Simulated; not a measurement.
# Charge state −1 of Lu_Li in LiF (Fm-3m), part 2 of 2

How does the lattice of LiF (Fm-3m) respond to Lu_Li at charge −1, and which states lie at the filling edge? The model is a cell of 54 host atoms with 1 Li taken out and 1 Lu put in.

Plane-wave PAW DFT, PBEsol; relaxation and single points of a defect supercell at fixed charge in a uniform background.

So far: Set-up; Relaxing the atoms, PBEsol.

## 3. Single point on the relaxed structure

Level of this step: plane-wave PAW DFT, PBEsol; single point of a charged defect supercell on the structure relaxed with PBEsol; PAW set soft_1.

Defect states can disperse in a cell of this size, so the energy is taken again at a 2×2×2 shifted mesh, on the relaxed structure. This run also reports how far each state near the gap is spread, and the spin density at the nuclei.

The sampling is now a 2×2×2 shifted mesh.

qm1_M1.point/input.yaml reads:

```yaml
crystal:
  checkpoint: "../qm1_M1.relax.run"
  host: checkpoint
total_charge: -1
basis:
  ecutwfc: 420
  xc_grid: 2
hamiltonian:
  xc: pbesol
  pseudopotentials: { kind: paw, paw: { folder: soft_1 }, xc_functional: pbe }
kpoints:
  mp_grid: { grid: [2, 2, 2], shift: [0.5, 0.5, 0.5] }
magnetization:
  spin_polarized: true
  initial_magnetization: 1
  spin_locking: { lock_magnetization: hard }
scf:
  occupations: { method: fermi_dirac, width: 0.01 }
  max_iter: 60
output:
  forces: true
  eigenvalues: true
  charged_corrections:
    epsilon: 2.09
    static_epsilon: 9.46
    defect_position: [0.666667, 0.666667, 0.333333]
  eigenstates: { localisation: true }
  populations: true
  efg: {}
checkpoint:
  read: "../qm1_M1.relax.run"
  write: "../qm1_M1.point.run"
  compress: false
  write_wavefunctions: false
  write_every: 100000
```

Launch:

```sh
dft run input.yaml --threads 4 --pin off --max-ram 7536MiB --backend cpu --events-out ev --progress --plain --runs-dir out
```

Numbers of over 12 decimals in the logs are rounded to 6 here.

The log of the run:

```text
[...]
crystal.checkpoint: the structure is that of <dir>, a `relax` run, at its step 18: its result, under pbesol at a charge of -1 e; 54 atoms read, 0 with a starting moment; crystal.structure_sha256 for this input is
Lu: projections on atomic orbitals take those of the free atom [Kr 4d10] 4f14 5s2 5p6 5d1 6s2, of charge +0.00 (hamiltonian.pseudopotentials.projection_atoms); the dataset's partial waves leave at most 4.6e-5 of an orbital's norm unspanned inside its sphere
Lu: output.efg is read without spin–orbit coupling, which moves field gradients at and beside such atoms by some per cent and up to a factor of two; PAW files take it under magnetization.noncollinear and magnetization.spin_orbit
[...]
Crystal: 54 atoms, lattice volume = 434.138 Å³
Basis set: ecut = 420 eV, 8441 PW (Γ), exchange–correlation on 120×120×120 points (8 copies of the dense FFT grid, shifted against one another)
Bands: 201, of which v1, the nominal top of the filled ones, is band 147 counted from 1 (146 counted from 0)
Symmetry: 1 space group operations
[...]
k-points: 4 of 8 (time reversal used)
[...]
Stability of the state it starts from, as read at its close in the collinear treatment: not read negative (Ritz values of 1 − χ₀K, real part plus size of imaginary part, from 0.92 to 1.0, by its mixing steps under no symmetry); [...]
Starting moments: Σ|m| = 1 μB on 54 of 54 sites; this step starts from the density that it was given
[...]
iter 1 solved again at ethr=3.68e-6 eV; its pass at ethr=3.10e-3 eV (dr2=1.08e-2 eV) is discarded
[...]
SCF iter   9: F=-41569.139278 eV  HF=-41569.139278 eV  |F-HF|=4.51e-10  |Δ(HF+E_count)|=   2.70e-8  Δρ=5.02e-7 (↑5.02e-7 ↓4.85e-7)  dr2=3.44e-9  dr2_m=2.49e-10  M=1.000 μB ∫|m|=1.061 μB  ethr=3.41e-11  ⟨swp⟩=4.0  Hψ=3832  notcnv=0
SCF 1 converged in 9 iterations: F = -41569.139278 eV  dr2 = 3.44e-9
[...]
SCF converged after 9 iterations
[...]
Magnetization: 1.0000 μB (147.0000 up, 146.0000 down)
Absolute magnetization: 1.0718 μB (∫|ρ↑−ρ↓|, with the PAW one-centre terms)
[...]
Per-site moments (μB) at R_I (Å): [(3.1344891637893805e-5, 0.755693), (-9.951953818005351e-5, 0.767718), (0.000524148, 0.751650), [... 51 left out ...]
Free energy (F): -41569.139278 eV
[...]
Internal energy: -41569.139278 eV  (E = F + TS)
E sigma→0 (E₀):  -41569.139278 eV
Fermi energy:    10.619604 (↑ 10.619604, ↓ 10.425616) eV
[...]
--- Forces (eV/Å), atoms counted from 1 ---
  atom   1  Li    -0.00202467    -0.01059024    -0.02405706
  atom   2  F      0.00879808    -0.00886802     0.00327441
  [... 25 atoms left out ...]
  atom  28  F      0.00757204    -0.01851148    -0.03593621
  [... 3 atoms left out ...]
  atom  32  F      0.01859594    -0.04739078    -0.00567141
  [... 1 atom left out ...]
  atom  34  F      0.03205968    -0.07843697    -0.02876536
  [... 2 atoms left out ...]
  atom  37  Li    -0.00368141     0.04412824    -0.01618592
  [... 6 atoms left out ...]
  atom  44  F     -0.05127985     0.01167850     0.01380369
  atom  45  Li     0.01042121     0.00595438     0.01405614
  atom  46  F     -0.09242517     0.00550304     0.02211909
  [... 2 atoms left out ...]
  atom  49  Li     0.00782805     0.01160233     0.00243981
  atom  50  F     -0.03369530    -0.00704364     0.04674235
  atom  51  Lu     0.05188673     0.07847377     0.02641930
  [... 3 atoms left out ...]
  max |Σ_I F_I| component: 1.87e-5 eV/Å
--- PAW observables at the nuclei: V_zz in 10²¹ V/m², potentials from the cell's mean, atoms counted from 1 ---
  [... 54 lines on atoms farther from the defect left out ...]
  atom  28  F  V_zz =    -2.199564   η = 0.6465   by run symmetry: allowed
            electrostatic potential = -735.800056 V   contact ρ = 3115.928257 e/Å³   contact ρ_s (e/Å³): all electrons +0.000482, valence +0.034184
  [... 6 lines on atoms farther from the defect left out ...]
  atom  32  F  V_zz =    -0.549528   η = 0.3988   by run symmetry: allowed
[...]
atom  34  F  V_zz =    -3.737098   η = 0.2064   by run symmetry: allowed
[...]
atom  37  Li V_zz =    -0.057369   η = 0.7704   by run symmetry: allowed
[...]
atom  44  F  V_zz =    +0.357736   η = 0.8418   by run symmetry: allowed
[...]
atom  45  Li V_zz =    -0.061024   η = 0.9270   by run symmetry: allowed
[...]
atom  46  F  V_zz =    -4.143474   η = 0.1425   by run symmetry: allowed
[...]
atom  49  Li V_zz =    +0.040510   η = 0.4872   by run symmetry: allowed
[...]
atom  50  F  V_zz =    +0.683611   η = 0.7519   by run symmetry: allowed
[...]
atom  51  Lu V_zz =   -17.835449   η = 0.5612   by run symmetry: allowed
[...]
--- Charged-cell corrections in eV (Makov–Payne, q = -1.000 e, ε = 2.090 of the electrons, 9.460 with the ions) ---
[...]
E_corr1          = +1.314032  (monopole, q²α_M/2εL)
  F Makov-Payne    = n/a  (the rows are of the electrons' constant alone; dft place-levels tells what screens the charge)
[...]
--- Band table (eV; the first three rows and the last of 8) ---
[...]
[... further k-points left out ...]
--- Löwdin populations: 54 sites ---
  site symbol       q [e]    m [muB]
     0     Li      2.2223     0.0000
     1      F      7.7222    -0.0002
  [... 25 atoms left out ...]
    27      F      7.6204     0.0131
  [... 3 atoms left out ...]
    31      F      7.6582     0.0004
  [... 1 atom left out ...]
    33      F      7.5852     0.0105
  [... 2 atoms left out ...]
    36     Li      2.2256     0.0013
  [... 6 atoms left out ...]
    43      F      7.6411     0.0034
    44     Li      2.2331     0.0047
    45      F      7.5748     0.0042
  [... 2 atoms left out ...]
    48     Li      2.2229    -0.0008
    49      F      7.6402     0.0120
    50     Lu     25.0603     0.7232
  [... 3 atoms left out ...]
  spilling = 0.005985 (of n_electrons = 293.000000)
```

The job ended after 74 s (4 threads of Arm Neoverse V1, shared host; peak memory 2.2 GiB).

Reading the cycles: dr2 is the Hartree energy of the density residual (eV), the measure of convergence; HF is the Harris–Foulkes estimate of the energy, which meets the free energy F at convergence.

Under PBEsol at a 2×2×2 shifted mesh the largest force component on this structure is 0.09 eV/Å.

States next to the filling edge at the first k-point, on the run's own zero (eigenstates.tsv). The participation number counts the atoms that a state is spread over, of 54; bands count from 0.

| spin | band | energy (eV) | occupation | participation | largest share on | share |
| --- | --- | --- | --- | --- | --- | --- |
| down | 140 | 4.098 | 1.00 | 1.0 | Lu51 | 0.98 |
| down | 141 | 4.173 | 1.00 | 1.1 | Lu51 | 0.97 |
| down | 142 | 4.185 | 1.00 | 1.0 | Lu51 | 0.98 |
| down | 143 | 4.200 | 1.00 | 1.0 | Lu51 | 0.98 |
| down | 144 | 4.210 | 1.00 | 1.1 | Lu51 | 0.97 |
| down | 145 | 9.632 | 1.00 | 10.9 | Lu51 | 0.21 |
| down | 146 | 11.095 | 0.00 | 6.0 | Lu51 | 0.38 |
| down | 147 | 11.226 | 0.00 | 6.3 | Lu51 | 0.36 |
| down | 148 | 11.490 | 0.00 | 35.2 | Lu51 | 0.11 |
| down | 149 | 12.057 | 0.00 | 33.2 | Lu51 | 0.07 |
| down | 150 | 12.219 | 0.00 | 36.5 | Lu51 | 0.08 |
| up | 141 | 4.133 | 1.00 | 1.0 | Lu51 | 0.98 |
| up | 142 | 4.141 | 1.00 | 1.1 | Lu51 | 0.97 |
| up | 143 | 4.155 | 1.00 | 1.1 | Lu51 | 0.97 |
| up | 144 | 4.174 | 1.00 | 1.1 | Lu51 | 0.96 |
| up | 145 | 9.205 | 1.00 | 10.3 | Lu51 | 0.22 |
| up | 146 | 10.330 | 1.00 | 5.7 | Lu51 | 0.38 |
| up | 147 | 10.921 | 0.00 | 4.8 | Lu51 | 0.44 |
| up | 148 | 11.415 | 0.00 | 42.5 | Lu51 | 0.07 |
| up | 149 | 11.976 | 0.00 | 32.5 | Lu51 | 0.07 |
| up | 150 | 12.097 | 0.00 | 31.4 | Lu51 | 0.09 |
| up | 151 | 12.321 | 0.00 | 33.0 | Lu51 | 0.09 |

Under PBEsol at the first k-point of a 2×2×2 shifted mesh, the highest filled state is spin up, spread over 6 of 54 atoms, and the lowest empty one, 0.59 eV above it, is spin up, spread over 5 of 54 atoms.

Löwdin populations of the atoms near the centre, and their excess over far atoms of the same element, which can also hold differences between inequivalent host sites (the log counts sites from 0):

| atom | distance from the centre (Å) | electrons | excess |
| --- | --- | --- | --- |
| Lu51 | 0.32 | 25.060 | - |
| F32 | 2.15 | 7.658 | -0.066 |
| F44 | 2.17 | 7.641 | -0.083 |
| F28 | 2.24 | 7.620 | -0.104 |
| F34 | 2.24 | 7.585 | -0.139 |
| F50 | 2.27 | 7.640 | -0.084 |
| F46 | 2.28 | 7.575 | -0.149 |
| Li49 | 2.79 | 2.223 | -0.002 |

The largest moments in the atoms' spheres: Lu51 0.15, Li39 0.02, F52 0.02, F34 0.02, F50 0.01, F28 0.01 μB.

Contact couplings A = (2/3) μ0 ge μB gN μN ρs / (2S h), for each element's most abundant magnetic isotope:

| atom | isotope | distance from the centre (Å) | contact spin density (e/Å³) | A (MHz) |
| --- | --- | --- | --- | --- |
| F52 | 19F | 3.78 | 0.936 | 583.5 |
| F30 | 19F | 3.75 | 0.367 | 228.8 |
| F32 | 19F | 2.15 | -0.125 | -78.0 |
| F34 | 19F | 2.24 | 0.124 | 77.6 |
| F44 | 19F | 2.17 | -0.107 | -66.7 |
| F46 | 19F | 2.28 | -0.0839 | -52.3 |
| Li39 | 7Li | 2.97 | 0.203 | 52.2 |
| Li47 | 7Li | 3.07 | 0.150 | 38.7 |
| F36 | 19F | 4.46 | 0.0617 | 38.4 |
| F48 | 19F | 4.43 | -0.0586 | -36.6 |

From the caveats of place-levels on the PBEsol run of this state at a 2×2×2 shifted mesh, each cut to its opening words:

- charge −1 (1 μB): its alignment with the host at atomic sites is doubtful: the cell is too small to show whether the defect's potential has decayed: take a larger one
- charge −1 (1 μB): the far atoms show a dipole or second moment of the defect's charge, for which the correction takes or leaves out 0.635 eV: further moments aren't read, and [...]

## 4. Results

| Property | Result |
| --- | --- |
| charge | −1 |
| total moment | 1.00 μB, locked in the input |
| energy gained in the first finished relaxation of this state as set up | 4.56 eV, from the randomly displaced start |
| largest displacement from the ideal sites | 0.84 Å |
| neighbours of Lu51 | F 2.10, F 2.14, F 2.26, F 2.33, F 2.35, F 2.42 Å |
| correction by place-levels, image charge and alignment (PBEsol) | -0.54 eV |
| move of Lu51 off its site | 0.32 Å |
| highest filled state at the first k-point | spin up, spread over 6 of 54 atoms |
| lowest empty state at the first k-point | 0.59 eV above it, spin up, spread over 5 of 54 atoms |
| largest contact hyperfine coupling | 584 MHz (19F, F52) |

In words: At charge −1 the cell relaxes by 4.56 eV from its start (a figure that depends in part on that start) in its first finished relaxation; after the last one (PBEsol) atoms stand up to 0.84 Å from the ideal sites; at the first k-point the highest filled state is spread over 6 of 54 atoms and the lowest empty one lies 0.59 eV above it. place-levels (PBEsol) holds charge −1 at 1 μB, and puts (0/−1) at 9.03 eV above the valence top, with a gap of 9.06 eV. The energy fell by 4.565 eV from the randomly displaced start; against the sites as typed, F46 ends farthest off, by 0.84 Å, once the mean shift is taken out. Against a neutral run at the same places, place-levels reads the difference in charge as narrow (1.19 Å where it is widest against the cell, wide from 1.20 Å); the carrier so read can be that of either run. What this leaves open: the images are only 8.5 Å apart; PBEsol makes the gap too small and tends to spread out bound carriers; spin–orbit coupling, which can matter with heavy atoms, is left out.

[Logs are printed without paths, hosts, clocks, repeated set-up lines and the standing remarks that a program may print on its own settings, such as how far it seeks lower states.]

[Hosts, paths, dates, database ids (printed as entryN), source tags and the programs' standing remarks are cut or masked in the printed files.]

[A defect's name tells the site on which it was built; relaxed atoms can leave that site.]

[For some hosts the program warned that the k-mesh of the response run may be too coarse for force constants and the static dielectric constant; such warnings are not shown here.]
